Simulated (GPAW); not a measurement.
# How BeTe absorbs and reflects light, part 2 of 2

Aim: the dielectric function of BeTe, and the optical constants that follow from it. The cell comes from an older database entry, whose edges can differ from later determinations, mostly by under a per cent.

GPAW 26.7.0; DFT, RPBE, plane-wave PAW (GPAW data sets), scalar-relativistic, RPA, optical limit.

So far. Step 2 (Ground state): There is a gap, 2.00 eV on this mesh (points off the mesh can give less), so no carriers' term is needed.

The database entry behind the starting cell differs from later determinations by our own check (an axis about 1.5 % short against later determinations), so it need not match the best structure at ambient conditions.

### 4. Dielectric function, RPA

Transitions between filled and empty bands, summed over the zone, give the optical response, so mesh, band count and broadening shape it.

The induced potential is part of this response.

This step: DFT, RPBE, plane-wave PAW (GPAW data sets), scalar-relativistic, RPA, optical limit (GPAW 26.7.0).

The input, df.py:

```python
from gpaw.response.df import DielectricFunction

df = DielectricFunction('full.gpw', frequencies={'type': 'nonlinear', 'domega0': 0.03, 'omega2': 8},
                        ecut=50,
                        eta=0.1,
                        nbands=16,
                        txt='df.txt')
for direction in ['x']:
    df.get_dielectric_function(xc='RPA', direction=direction, filename=f'df_{direction}.csv')
```

Run with:

```bash
OMP_NUM_THREADS=1 python df.py
```

Log:

```text
Using integrator: PointIntegrator
NonLinearFrequencyDescriptor(from 0.000 to 37.517 eV, 426 points)
Nonperiodic BCs:  [False False False]
Using integrator: PointIntegrator
NonLinearFrequencyDescriptor(from 0.000 to 37.517 eV, 426 points)
Nonperiodic BCs:  [False False False]

Calculating chi0 body with:
    Ground state adapter containing:
    Number of spins: 1
    Number of kpoints: 4096
    Number of irreducible kpoints: 145
    Number of completely occupied states: 4
    Number of partially occupied states: 4

    Linear response parametrization:
    q_c: [0.0, 0.0, 0.0]
    Number of frequency points: 426
    Planewave cutoff: 50.0
    Number of bands: 16
    Number of planewaves: 27
    Broadening (eta): 0.1

Integrating chi0 body.

Symmetries of q_c:
    Direct symmetries (Uq -> q): 24
    Indirect symmetries (TUq -> q): 24
In total 48 allowed symmetries.

145 groups of equivalent kpoints. 96.4599609375% reduction.

Integral kind: spectral function

Calculating chi0 optical extensions with:
    Ground state adapter containing:
    Number of spins: 1
    Number of kpoints: 4096
    Number of irreducible kpoints: 145
    Number of completely occupied states: 4
    Number of partially occupied states: 4

    Linear response parametrization:
    Number of frequency points: 426
    Planewave cutoff: 50.0
    Number of bands: 16
    Number of planewaves: 27
    Broadening (eta): 0.1
Integrating chi0 head and wings.

Symmetries of q_c:
    Direct symmetries (Uq -> q): 24
    Indirect symmetries (TUq -> q): 24
In total 48 allowed symmetries.

145 groups of equivalent kpoints. 96.4599609375% reduction.

Integral kind: spectral function wings
```

It took 4.5 s on 1 thread of Arm Neoverse V2, shared host; peak memory 0.19 GiB.

Read-outs, printed or worked out from the files:

* electronic dielectric constant ε∞, mean over x, y and z (by symmetry where fewer were run): 6.903
* main peak of Im epsilon, first axis: 5.529 eV

Some rows of df_x.csv (energy; Re and Im without local fields; Re and Im with them):

```text
0.000000, 7.785626, 0.000000, 6.903151, 0.000000
0.460735, 7.835814, 0.022009, 6.944479, 0.018118
0.943989, 8.002273, 0.047698, 7.081399, 0.039198
1.451455, 8.325423, 0.081553, 7.346544, 0.066801
1.984998, 8.886278, 0.133054, 7.804727, 0.108392
2.546682, 9.866831, 0.228149, 8.600019, 0.184192
3.138794, 11.802214, 0.481344, 10.150199, 0.382299
3.763875, 16.355138, 3.766706, 13.766260, 2.886799
4.424758, 17.518797, 11.463805, 14.799943, 8.757169
5.124608, 7.261300, 28.581763, 9.487728, 22.146802
5.866977, -5.952397, 12.689698, -4.099663, 11.672362
6.655862, -7.098097, 10.071964, -4.836513, 10.204720
7.495775, -4.449873, 3.982654, -3.751376, 3.895445
8.391833, -3.215758, 3.084493, -2.546741, 3.169352
9.349861, -2.206615, 2.235645, -1.624652, 2.212672
10.376517, -1.988108, 1.553759, -1.630773, 1.716172
11.479449, -1.297788, 1.278551, -0.961938, 1.356968
12.667487, -0.992547, 0.874736, -0.760307, 1.027941
13.950874, -0.624816, 0.685801, -0.422897, 0.763703
```

The Im ε, E ∥ x has structure finer than the step of the table below, so its rows give means over 0.5 eV, whole bins alone (the curve runs from 0 to 15.0 eV). Peaks (eV: height): 5.17: 22.6, 5.51: 23.1.

Values under the direct gap are tails of Lorentzian lines. Im ε, E ∥ x against photon energy; means over each step:

| photon energy (eV) | Im ε, E ∥ x |
| --- | --- |
| 0.5 | 0.0198 |
| 1.0 | 0.0421 |
| 1.5 | 0.0704 |
| 2.0 | 0.111 |
| 2.5 | 0.178 |
| 3.0 | 0.323 |
| 3.5 | 1.13 |
| 4.0 | 4.76 |
| 4.5 | 9.69 |
| 5.0 | 18.0 |
| 5.5 | 18.7 |
| 6.0 | 10.6 |
| 6.5 | 10.1 |
| 7.0 | 6.58 |
| 7.5 | 4.16 |
| 8.0 | 4.06 |
| 8.5 | 3.20 |
| 9.0 | 2.34 |
| 9.5 | 2.23 |
| 10.0 | 1.95 |
| 10.5 | 1.67 |
| 11.0 | 1.29 |
| 11.5 | 1.32 |
| 12.0 | 0.983 |
| 12.5 | 0.980 |
| 13.0 | 0.808 |
| 13.5 | 0.689 |
| 14.0 | 0.723 |
| 14.5 | 0.573 |

The Re ε, E ∥ x by photon energy:

photon energy (eV), Re ε, E ∥ x and a bar from the least value:
```
      0.0        6.9 #################
      0.5        7.0 #################
      1.0        7.1 ##################
      1.5        7.4 ##################
      2.0        7.8 ###################
      2.5        8.5 ####################
      3.0        9.7 ######################
      3.5       12.1 #########################
      4.0       14.5 #############################
      4.5       15.0 ##############################
      5.0       12.9 ###########################
      5.5        2.3 ##########
      6.0       -3.8 #
      6.5       -2.5 ##
      7.0       -4.1 
      7.5       -3.7 #
      8.0       -2.7 ##
      8.5       -2.6 ##
      9.0       -2.3 ###
      9.5       -1.8 ####
     10.0       -1.5 ####
     10.5       -1.5 ####
     11.0       -1.2 #####
     11.5       -1.0 #####
     12.0       -1.0 #####
     12.5       -0.7 #####
     13.0       -0.8 #####
     13.5       -0.5 ######
     14.0       -0.4 ######
     14.5       -0.3 ######
```

The reflectivity at normal incidence, E ∥ x has structure finer than the step of the table below, so its rows give means over 0.25 eV, whole bins alone (the curve runs from 0 to 15.0 eV). Peaks (eV: height): 5.221: 52.1, 5.615: 59.7, 6.820: 59.0, 7.381: 58.6, 8.895: 53.7, 10.735: 48.8, 11.787: 47.5.

Table of reflectivity at normal incidence, E ∥ x by photon energy; means over each step:

photon energy (eV), reflectivity at normal incidence, E ∥ x (%) and a bar from the least value:
```
     0.25       20.2 
     0.50       20.3 
     0.75       20.4 
     1.00       20.6 
     1.25       21.0 #
     1.50       21.3 #
     1.75       21.8 #
     2.00       22.4 ##
     2.25       23.1 ##
     2.50       24.0 ###
     2.75       25.1 ####
     3.00       26.4 #####
     3.25       28.2 #######
     3.50       30.7 #########
     3.75       33.5 ###########
     4.00       35.5 ############
     4.25       37.5 ##############
     4.50       39.8 ################
     4.75       42.7 ##################
     5.00       47.1 ######################
     5.25       50.2 ########################
     5.50       53.9 ###########################
     5.75       56.6 ##############################
     6.00       51.2 #########################
     6.25       46.9 ######################
     6.50       49.5 ########################
     6.75       57.0 ##############################
     7.00       54.6 ############################
     7.25       57.0 ##############################
     7.50       55.5 #############################
     7.75       47.3 ######################
     8.00       47.6 ######################
     8.25       51.4 #########################
     8.50       48.9 #######################
     8.75       51.8 ##########################
     9.00       51.7 ##########################
     9.25       46.6 ######################
     9.50       44.1 ###################
     9.75       46.5 #####################
    10.00       43.3 ###################
    10.25       45.3 ####################
    10.50       46.2 #####################
    10.75       48.1 #######################
    11.00       45.7 #####################
    11.25       42.1 ##################
    11.50       39.4 ################
    11.75       45.8 #####################
    12.00       45.6 #####################
    12.25       41.3 #################
    12.50       37.2 ##############
    12.75       39.9 ################
    13.00       43.1 ###################
    13.25       41.2 #################
    13.50       37.6 ##############
    13.75       32.8 ##########
    14.00       33.6 ###########
    14.25       36.5 #############
    14.50       35.2 ############
    14.75       31.4 #########
```

Refractive index n and extinction k against photon energy:

| photon energy (eV) | n | k |
| --- | --- | --- |
| 0.0 | 2.63 | 0 |
| 0.5 | 2.64 | 0.00374 |
| 1.0 | 2.67 | 0.00786 |
| 1.5 | 2.72 | 0.0129 |
| 2.0 | 2.80 | 0.0196 |
| 2.5 | 2.92 | 0.0301 |
| 3.0 | 3.11 | 0.0502 |
| 3.5 | 3.48 | 0.127 |
| 4.0 | 3.85 | 0.591 |
| 4.5 | 4.04 | 1.18 |
| 5.0 | 4.18 | 2.13 |
| 5.5 | 3.54 | 3.18 |
| 6.0 | 1.88 | 2.70 |
| 6.5 | 2.03 | 2.58 |
| 7.0 | 1.28 | 2.40 |
| 7.5 | 0.910 | 2.13 |
| 8.0 | 1.11 | 1.99 |
| 8.5 | 0.903 | 1.84 |
| 9.0 | 0.686 | 1.67 |
| 9.5 | 0.766 | 1.54 |
| 10.0 | 0.695 | 1.39 |
| 10.5 | 0.604 | 1.37 |
| 11.0 | 0.518 | 1.23 |
| 11.5 | 0.595 | 1.15 |
| 12.0 | 0.438 | 1.08 |
| 12.5 | 0.513 | 0.966 |
| 13.0 | 0.416 | 0.965 |
| 13.5 | 0.415 | 0.826 |
| 14.0 | 0.465 | 0.808 |
| 14.5 | 0.396 | 0.708 |

Values under the direct gap are tails of Lorentzian lines. Table of loss function −Im 1/ε at q → 0, E ∥ x by energy loss; read off at these points:

| energy loss (eV) | loss function −Im 1/ε at q → 0, E ∥ x |
| --- | --- |
| 0.0 | 0 |
| 0.5 | 4.1e-4 |
| 1.0 | 8.3e-4 |
| 1.5 | 0.00128 |
| 2.0 | 0.00180 |
| 2.5 | 0.00242 |
| 3.0 | 0.00333 |
| 3.5 | 0.00605 |
| 4.0 | 0.0198 |
| 4.5 | 0.0303 |
| 5.0 | 0.0368 |
| 5.5 | 0.0438 |
| 6.0 | 0.0867 |
| 6.5 | 0.0905 |
| 7.0 | 0.112 |
| 7.5 | 0.134 |
| 8.0 | 0.164 |
| 8.5 | 0.188 |
| 9.0 | 0.216 |
| 9.5 | 0.271 |
| 10.0 | 0.330 |
| 10.5 | 0.328 |
| 11.0 | 0.403 |
| 11.5 | 0.483 |
| 12.0 | 0.511 |
| 12.5 | 0.693 |
| 13.0 | 0.658 |
| 13.5 | 0.940 |
| 14.0 | 0.995 |
| 14.5 | 1.30 |

From ε follow the optical constants at some laser and lamp lines:

| wavelength (nm) | n | k | R (%) | 1/α |
| --- | --- | --- | --- | --- |
| 1064 | 2.68 | 0.009 | 20.8 | 9.0 µm |
| 800 | 2.72 | 0.013 | 21.4 | 4.7 µm |
| 633 | 2.79 | 0.019 | 22.3 | 2.7 µm |
| 532 | 2.87 | 0.026 | 23.4 | 1.6 µm |
| 450 | 3.00 | 0.038 | 25.1 | 933 nm |
| 308 | 3.87 | 0.618 | 35.7 | 40 nm |
| 193 | 2.00 | 2.506 | 47.6 | 6.1 nm |

Below the direct gap, k and the depth come from the tails of the Lorentzian lines, not from transitions.

Rows near the edge hang on the gap, which this functional as a rule makes too small, and phonon-assisted absorption is left out.

### 5. Summary of results

| Quantity | Value |
| --- | --- |
| electronic dielectric constant ε∞, mean over x, y and z (by symmetry where fewer were run) (RPA) | 6.90 |
| main peak of Im epsilon, first axis | 5.53 eV |

What this shows: At this level (RPBE, RPA) BeTe has ε∞ = 6.90 and n = 2.65 at 1550 nm, and Im ε peaks at 5.5 eV. On the mesh the gap is 1.94 eV and the least direct gap 3.61 eV, so on this mesh the band edges lie at different points. Local fields change the static value along x from 7.79 to 6.90 (-11 %). Distinct maxima of Im ε, read by a parabola through the highest points, lie at 5.16 eV (23), 5.53 eV (23) and 6.58 eV (11). Excitons and phonon-assisted transitions are missing; RPBE gaps are as a rule too small, which pulls the onset down and ε∞ up. Spin-orbit coupling is left out although heavy atoms are present. The sum runs over mesh points, so small or evenly spaced maxima can still be ripples of the mesh. Besides steps told in other documents, this task had 2 runs with a known fault of program or setting; those not told in a step above aren't shown.

[Machine, clock and banner lines and Python warnings are left out of the logs.]

[Logs are printed without paths, hosts, clocks, repeated set-up lines and the standing remarks that a program may print on its own settings, such as how far it seeks lower states.]

[Hosts, paths, dates, database ids (printed as entryN), source tags and the programs' standing remarks are cut or masked in the printed files.]
